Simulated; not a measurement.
# Starting-point dependence of the GW gap of B2O3 (P3_121)

Aim: G0W0 for B2O3 (P3_121) on several starting functionals, at one mesh, band count and screening cutoff.

Method: G0W0 on several functionals, plane waves, PAW.

## Step 1: The structure

Symmetry: P3_121, No. 152, trigonal system. The conventional cell has a = 4.336 Å, b = 4.336 Å, c = 8.340 Å, α = 90.00°, β = 90.00°, γ = 120.00°. B has 3 O at 1.36 to 1.38 Å nearest. Nearest to O lie 2 B at 1.37 to 1.38 Å. O has 2 B at 1.36 Å nearest. Farther neighbours and most contacts between anions are not listed.

The cell and positions come from the Crystallography Open Database and are kept as given unless a step says otherwise.

## Step 2: G0W0 on LDA

G0W0 replaces the xc potential by the self-energy, built once from these orbitals. Only a window of levels is corrected, while the sums run over the empty bands that the input names. This step takes PAW set soft_1 files.

This step: G0W0 on LDA, plane waves, PAW; PAW set soft_1.

input.yaml

```yaml
crystal:
  lattice:
    - [4.3358, 0.0, 0.0]
    - [-2.1679, 3.7549129457, 0.0]
    - [0.0, 0.0, 8.3397]
  atoms:
    - { symbol: B, position: [0.3954, 0.2299, 0.2244] }
    - { symbol: B, position: [0.7701, 0.1655, 0.5577333333] }
    - { symbol: B, position: [0.8345, 0.6046, 0.8910666667] }
    - { symbol: B, position: [0.2299, 0.3954, 0.7756] }
    - { symbol: B, position: [0.1655, 0.7701, 0.4422666667] }
    - { symbol: B, position: [0.6046, 0.8345, 0.1089333333] }
    - { symbol: O, position: [0.6009, 0.1477, 0.1282] }
    - { symbol: O, position: [0.8523, 0.4532, 0.4615333333] }
    - { symbol: O, position: [0.5468, 0.3991, 0.7948666667] }
    - { symbol: O, position: [0.1477, 0.6009, 0.8718] }
    - { symbol: O, position: [0.4532, 0.8523, 0.5384666667] }
    - { symbol: O, position: [0.3991, 0.5468, 0.2051333333] }
    - { symbol: O, position: [0.1607, 0.0, 0.3333333333] }
    - { symbol: O, position: [0.0, 0.1607, 0.6666666667] }
    - { symbol: O, position: [0.8393, 0.8393, 0.0] }
kpoints:
  mp_grid: { grid: [6, 6, 2] }
hamiltonian:
  xc: lda
  pseudopotentials: { kind: paw, paw: { folder: soft_1 }, xc_functional: pbe }
scf:
  occupations: { method: fixed }
gw:
  n_empty_bands: 346
  ecut_chi: 108
  qp_bands: [v4, c4]
  qp_kpoints: band_edges
  screening: { model: contour_deformation }
```

The run is started by

```
> dft run input.yaml --threads 3 --pin off --max-ram 92160MiB --backend cuda --events-out ev --progress --plain --runs-dir out --devices 1 --max-vram 13GiB
```

Numbers of over 12 decimals in the logs are rounded to 6 here.

The log of the run:

```text
GPUs: using 1 of 1 available (devices: 1).
Engine: dft, x86_64-unknown-linux-gnu
Pseudopotentials: kind: paw
Pseudopotential: B, paw, valence charge 3, recommended cutoff 420 eV (normal), soft_1/B.paw
Pseudopotential: O, paw, valence charge 6, recommended cutoff 420 eV (normal), soft_1/O.paw
Functional definition: SPW92
  exchange = slater_x
  correlation = pw_c
device memory: the entry about to start is reckoned to put 2.5 GiB on a device that reports 50.8 GiB free (of which the cap on the GPU budget leaves the run 13.0 GiB)
GPU FFT provider: cuFFT
GPU libraries: cuBLAS 13.8.2, cuFFT 12.4.0, cuSOLVER 12.3.4
Crystal: 15 atoms, lattice volume = 135.775 Å³
Basis set: ecut = 420 eV, 2685 PW (Γ)
Bands: 51, of which v1, the nominal top of the filled ones, is band 36 counted from 1 (35 counted from 0)
Symmetry: 6 space group operations
Space group: P3121 (ITA 152), of the structure as read, at distance tolerance 5.1e-5 Å
k-points: 14 of 72 (time reversal used)
Non-local potential: B, projectors of the file, l = 0: 2, l = 1: 2, l = 2: 1
Non-local potential: O, projectors of the file, l = 0: 2, l = 1: 2, l = 2: 1
PAW form: soft (Blöchl's): semilocal exchange-correlation on the pseudo side does not see the compensation charge
PAW frozen core: B, regenerated for the run's functional, and the local potential with it (the file was generated under x = pbe(κ = 0.804, μ = 0.219515), c = pbe(β = 0.066725))
PAW frozen core: O, regenerated for the run's functional, and the local potential with it (the file was generated under x = pbe(κ = 0.804, μ = 0.219515), c = pbe(β = 0.066725))
PAW one-centre angular grid: B, 110 points (default); XC on 64 Gauss nodes
PAW one-centre angular grid: O, 110 points (default); XC on 64 Gauss nodes
Initial density: superposition of atomic densities (chi_scale 0.1, normalization cell, long waves kept (reshape's long-wave potential 0.01 eV rms))
Initial wavefunctions: pseudopotential atomic-orbital guess
GPU buffer pool allocated for 54000 grid points (all kernels)
GPU transforms: local potential and band sums: pruned to the plane-wave sphere, on 30×30×60
Functional: x = slater, c = lda
SCF iter   1: F=—  HF=-5915.665306 eV  |F-HF|=—  |Δ(HF+E_count)|=         —  Δρ=1.29e-1  dr2=1.81e1  ethr=3.10e-3  ⟨swp⟩=4.9  Hψ=2492  notcnv=0  defer=177
preconditioner: auto → Resta (q_TF=auto, 2.455 Å⁻¹)  ε∞=3.1  [insulator: Δε(μ)=7.498 eV  Ē_g=18.845 eV  n_scr=36 (ndim 8)  ℏωp=27.0 eV  f_vac=0.000  ε∞_Penn≈3.1]
SCF iter   2: F=—  HF=-5910.566761 eV  |F-HF|=—  |Δ(HF+E_count)|=    5.10e0  Δρ=4.81e-2  dr2=1.80e0  ethr=3.10e-3  ⟨swp⟩=2.7  Hψ=1451  notcnv=0  defer=178
SCF iter   3: F=—  HF=-5910.032836 eV  |F-HF|=—  |Δ(HF+E_count)|=   5.34e-1  Δρ=2.03e-2  dr2=4.12e-1  ethr=2.49e-3  ⟨swp⟩=2.4  Hψ=724  notcnv=0  defer=179
SCF iter   4: F=—  HF=-5909.899671 eV  |F-HF|=—  |Δ(HF+E_count)|=   1.33e-1  Δρ=2.76e-3  dr2=4.70e-3  ethr=5.72e-4  ⟨swp⟩=2.6  Hψ=1307  notcnv=0  defer=180
SCF iter   5: F=—  HF=-5909.901189 eV  |F-HF|=—  |Δ(HF+E_count)|=   1.52e-3  Δρ=7.60e-4  dr2=5.86e-4  ethr=6.53e-6  ⟨swp⟩=2.4  Hψ=1091  notcnv=0  defer=180
SCF iter   6: F=—  HF=-5909.901073 eV  |F-HF|=—  |Δ(HF+E_count)|=   1.16e-4  Δρ=2.72e-4  dr2=6.87e-5  ethr=8.14e-7  ⟨swp⟩=2.0  Hψ=1043  notcnv=0  defer=180
SCF iter   7: F=—  HF=-5909.901059 eV  |F-HF|=—  |Δ(HF+E_count)|=   1.42e-5  Δρ=5.45e-5  dr2=2.68e-6  ethr=9.54e-8  ⟨swp⟩=2.0  Hψ=1106  notcnv=0  defer=171
SCF iter   8: F=—  HF=-5909.901059 eV  |F-HF|=—  |Δ(HF+E_count)|=   6.87e-7  Δρ=1.13e-5  dr2=1.47e-7  ethr=3.72e-9  ⟨swp⟩=3.0  Hψ=1142  notcnv=0  defer=171
SCF iter   9: F=-5909.901060 eV  HF=-5909.901060 eV  |F-HF|=1.95e-10  |Δ(HF+E_count)|=   4.06e-8  Δρ=1.14e-6  dr2=1.51e-9  ethr=1.39e-10  ⟨swp⟩=14.6  Hψ=3551  notcnv=0
SCF 1 converged in 9 iterations: F = -5909.901060 eV  dr2 = 1.51e-9
  greatest PAW one-centre occupation: 0.857 electrons in one spin orbital (limit 2), on the O atom at site 14 (counted from 0), in its partial waves of l = 0
device memory: the entry about to start is reckoned to put 3.1 GiB (of the 3.1 GiB reckoned in all, the device holds 0.1 GiB already) on a device that reports 50.6 GiB free (of which the cap on the GPU budget leaves the run 13.0 GiB)
NSCF: frozen V_eff on 14 k-points
the band table was solved once the SCF had ended and its energy, with any forces and stress, was formed, with the checks that follow a solve (3005 applications of the Hamiltonian). They found nothing against the state; the energy, forces and stress were not computed again (output.eigenvalues in the input reference)
device memory: the entry about to start is reckoned to put 5.8 GiB on a device that reports 50.6 GiB free (of which the cap on the GPU budget leaves the run 13.0 GiB)
NSCF: frozen V_eff on 14 k-points
G₀W₀ screening: q 1/14
[... further progress lines ...]
SCF converged after 9 iterations
Free energy (F): -5909.901060 eV
Harris-Foulkes:  -5909.901060 eV  (|F-HF|=1.95e-10)
Internal energy: -5909.901060 eV  (E = F + TS)
E sigma→0 (E₀):  -5909.901060 eV
Fermi energy:    2.345244 eV
--- Per-component energies (eV) ---
  E_band       = -335.452243
  E_kinetic    = 1818.276516
  E_local      = -4042.356225  (includes V_loc(G=0)·N_el)
  E_nonlocal   = 548.769901
  E_hartree    = 1402.795287
  E_xc         = -819.794124
  E_vxc        = -1033.230876  (∫ρ·V_xc dr)
  E_paw        = -1810.376976  (= ΣΔE_a)
  E_vpaw       = -432.511037  (= ΣTr[D̂ρ^β])
  E_aug_tail   = 0.007437  (compensation charges beyond the density's cutoff)
  E_ewald      = -3008.370174
  E_core_change = 1.147299  (= ΣΔE_core)
  E_smearing   = -0.000000  (= −TS)
  E_closure    = -0.000000  (closes the sum)
  Σ components = -5909.901060   (vs F -5909.901060, Δ=0.00e0)
--- Band table (eV; the first three rows and the last of 14) ---
  k-point 0: bands = [... 32 lower, 1.9017, 1.9017, 1.9920, 2.0630, 8.7965, 9.0088, 9.0088, 9.6839, ... 11 higher]
  k-point 1: bands = [... 32 lower, 1.8039, 1.8039, 2.1178, 2.1178, 8.6749, 8.6749, 9.4694, 10.6361, ... 11 higher]
  k-point 2: bands = [... 32 lower, 1.7817, 1.8724, 2.0739, 2.1600, 8.8696, 9.2018, 9.3463, 10.1598, ... 11 higher]
  k-point 13: bands = [... 32 lower, 1.9578, 1.9870, 2.2742, 2.2742, 9.3718, 10.3267, 10.3267, 11.4324, ... 11 higher]
--- G₀W₀: contour deformation, 5 samples at zero and on the imaginary axis and 2 off it, 72 q-points, 346 empty bands' worth ---
  eigenvalues of the whole cell's RPA ε∞ on this k-mesh (on a slab, of 1 + 4πα/V) = 2.7780, 2.8379, 2.8379; static W/v taken at q = 0 is 0.355896
  bands read: the sum over 382 bands ends inside a degenerate multiplet in 1 slot, whose members it reads at an even weight; the widest, k=13: bands 382 to 383 (counted from 1) at 1/2 each
  gw.qp_kpoints: band_edges: 14 of 14 stored k-points solved, in 1 pass; an edge of the gap read off the rows below is read off those points alone
    ik  band        ε_KS         Σx   Σc(E_QP)       V_xc       Z   E_QP_lin       E_QP  E_QP is
     0    33      1.9017   -26.8233     4.6514   -20.8595  0.7931     0.5717     0.5894  root
     0    34      1.9017   -26.8233     4.6514   -20.8595  0.7931     0.5717     0.5894  root
     0    35      1.9920   -26.4450     4.4854   -20.7359  0.7920     0.7526     0.7683  root
     0    36      2.0630   -25.8850     4.2357   -20.4699  0.7933     0.8698     0.8835  root
     0    37      8.7965    -8.7632    -4.1127   -14.6938  0.8307    10.6391    10.6144  root
     0    38      9.0088    -7.6068    -4.3480   -13.7686  0.8338    10.8478    10.8225  root
     0    39      9.0088    -7.6068    -4.3480   -13.7686  0.8338    10.8478    10.8225  root
     0    40      9.6839    -7.6514    -3.9380   -12.9217  0.8540    11.0275    11.0161  root
     1    33      1.8039   -25.7875     4.3358   -20.2223  0.7915     0.5586     0.5745  root
     1    34      1.8039   -25.7875     4.3358   -20.2223  0.7915     0.5586     0.5745  root
     1    35      2.1178   -26.5497     4.5463   -20.7388  0.7931     0.8368     0.8532  root
     1    36      2.1178   -26.5497     4.5463   -20.7388  0.7931     0.8368     0.8532  root
     1    37      8.6749    -7.8606    -4.2381   -13.8852  0.8346    10.4849    10.4613  root
     1    38      8.6749    -7.8606    -4.2381   -13.8852  0.8346    10.4849    10.4613  root
     1    39      9.4694    -8.1108    -4.3907   -14.3825  0.8289    11.3795    11.3503  root
     1    40     10.6361    -8.3535    -3.9918   -13.8247  0.8465    12.1307    12.1154  root
     2    33      1.7817   -26.5509     4.6695   -20.5558  0.7916     0.4374     0.4562  root
     2    34      1.8724   -26.7630     4.6907   -20.7458  0.7922     0.5274     0.5460  root
     2    35      2.0739   -26.4301     4.4529   -20.7635  0.7923     0.8450     0.8603  root
     2    36      2.1600   -26.1361     4.3123   -20.6356  0.7933     0.9577     0.9718  root
     2    37      8.8696    -8.2676    -4.2279   -14.3159  0.8315    10.7153    10.6900  root
     2    38      9.2018    -7.8333    -4.3705   -14.0481  0.8316    11.0731    11.0461  root
     2    39      9.3463    -8.0558    -4.3580   -14.2739  0.8303    11.2343    11.2064  root
     2    40     10.1598    -7.8634    -3.9521   -13.2116  0.8512    11.5689    11.5559  root
[...]
13    33      1.9578   -26.4969     4.5948   -20.6279  0.7926     0.6667     0.6837  root
    13    34      1.9870   -26.4170     4.5142   -20.6504  0.7929     0.7184     0.7348  root
    13    35      2.2742   -26.9826     4.5823   -21.1689  0.7935     1.0275     1.0428  root
    13    36      2.2742   -26.9826     4.5823   -21.1689  0.7935     1.0275     1.0428  root
    13    37      9.3718    -7.7294    -4.3901   -13.9666  0.8308    11.2466    11.2188  root
    13    38     10.3267    -8.0874    -4.6853   -14.7499  0.8215    12.3411    12.3038  root
    13    39     10.3267    -8.0874    -4.6853   -14.7499  0.8215    12.3411    12.3038  root
    13    40     11.4324    -9.0196    -4.6911   -15.7545  0.8140    13.5219    13.4762  root
```

Wall time 25 s (1 × NVIDIA H100 80GB HBM3 (shared by 6 runs) with 3 threads of AMD EPYC 7R13 (Zen 3), shared host); peak memory 1.7 GiB.

Numbers from this step:

```
bands summed                                 : 382
RPA ε∞ on this mesh (eigenvalues)            : 2.778, 2.838, 2.838
plane waves in the screening matrix          : 339
q-points in the mesh                         : 72
G0W0 gap on the mesh                         : 9.328 eV
k of the valence top                         : 0.1667, 0.3333, -0.5
k of the conduction bottom                   : 0, 0, -0.5
starting gap on the mesh                     : 6.330 eV
Z at the valence top                         : 0.7936
Z at the conduction bottom                   : 0.8346
least direct G0W0 gap on the computed points : 9.599 eV
```

The gap on the mesh goes from 6.33 eV to 9.33 eV, a correction of +3.00 eV. Between the two edge states, bare exchange in place of the xc potential would open the gap by 11.79 eV, and correlation takes back 8.79 eV.

(Continued in part 2 of 2.)

[Paths, hosts, dates, memory and timing lines, banners, echoed tables and standing remarks are left out of the program output.]

[Logs are printed without paths, hosts, clocks, repeated set-up lines and the standing remarks that a program may print on its own settings, such as how far it seeks lower states.]

[Runs of the session that timed out or met a known fault of the program may be left out.]

[Cells called generated may have been cut or substituted from an entry of the Crystallography Open Database or the Materials Project.]

[Hosts, paths, dates, database ids (printed as entryN), source tags and the programs' standing remarks are cut or masked in the printed files.]
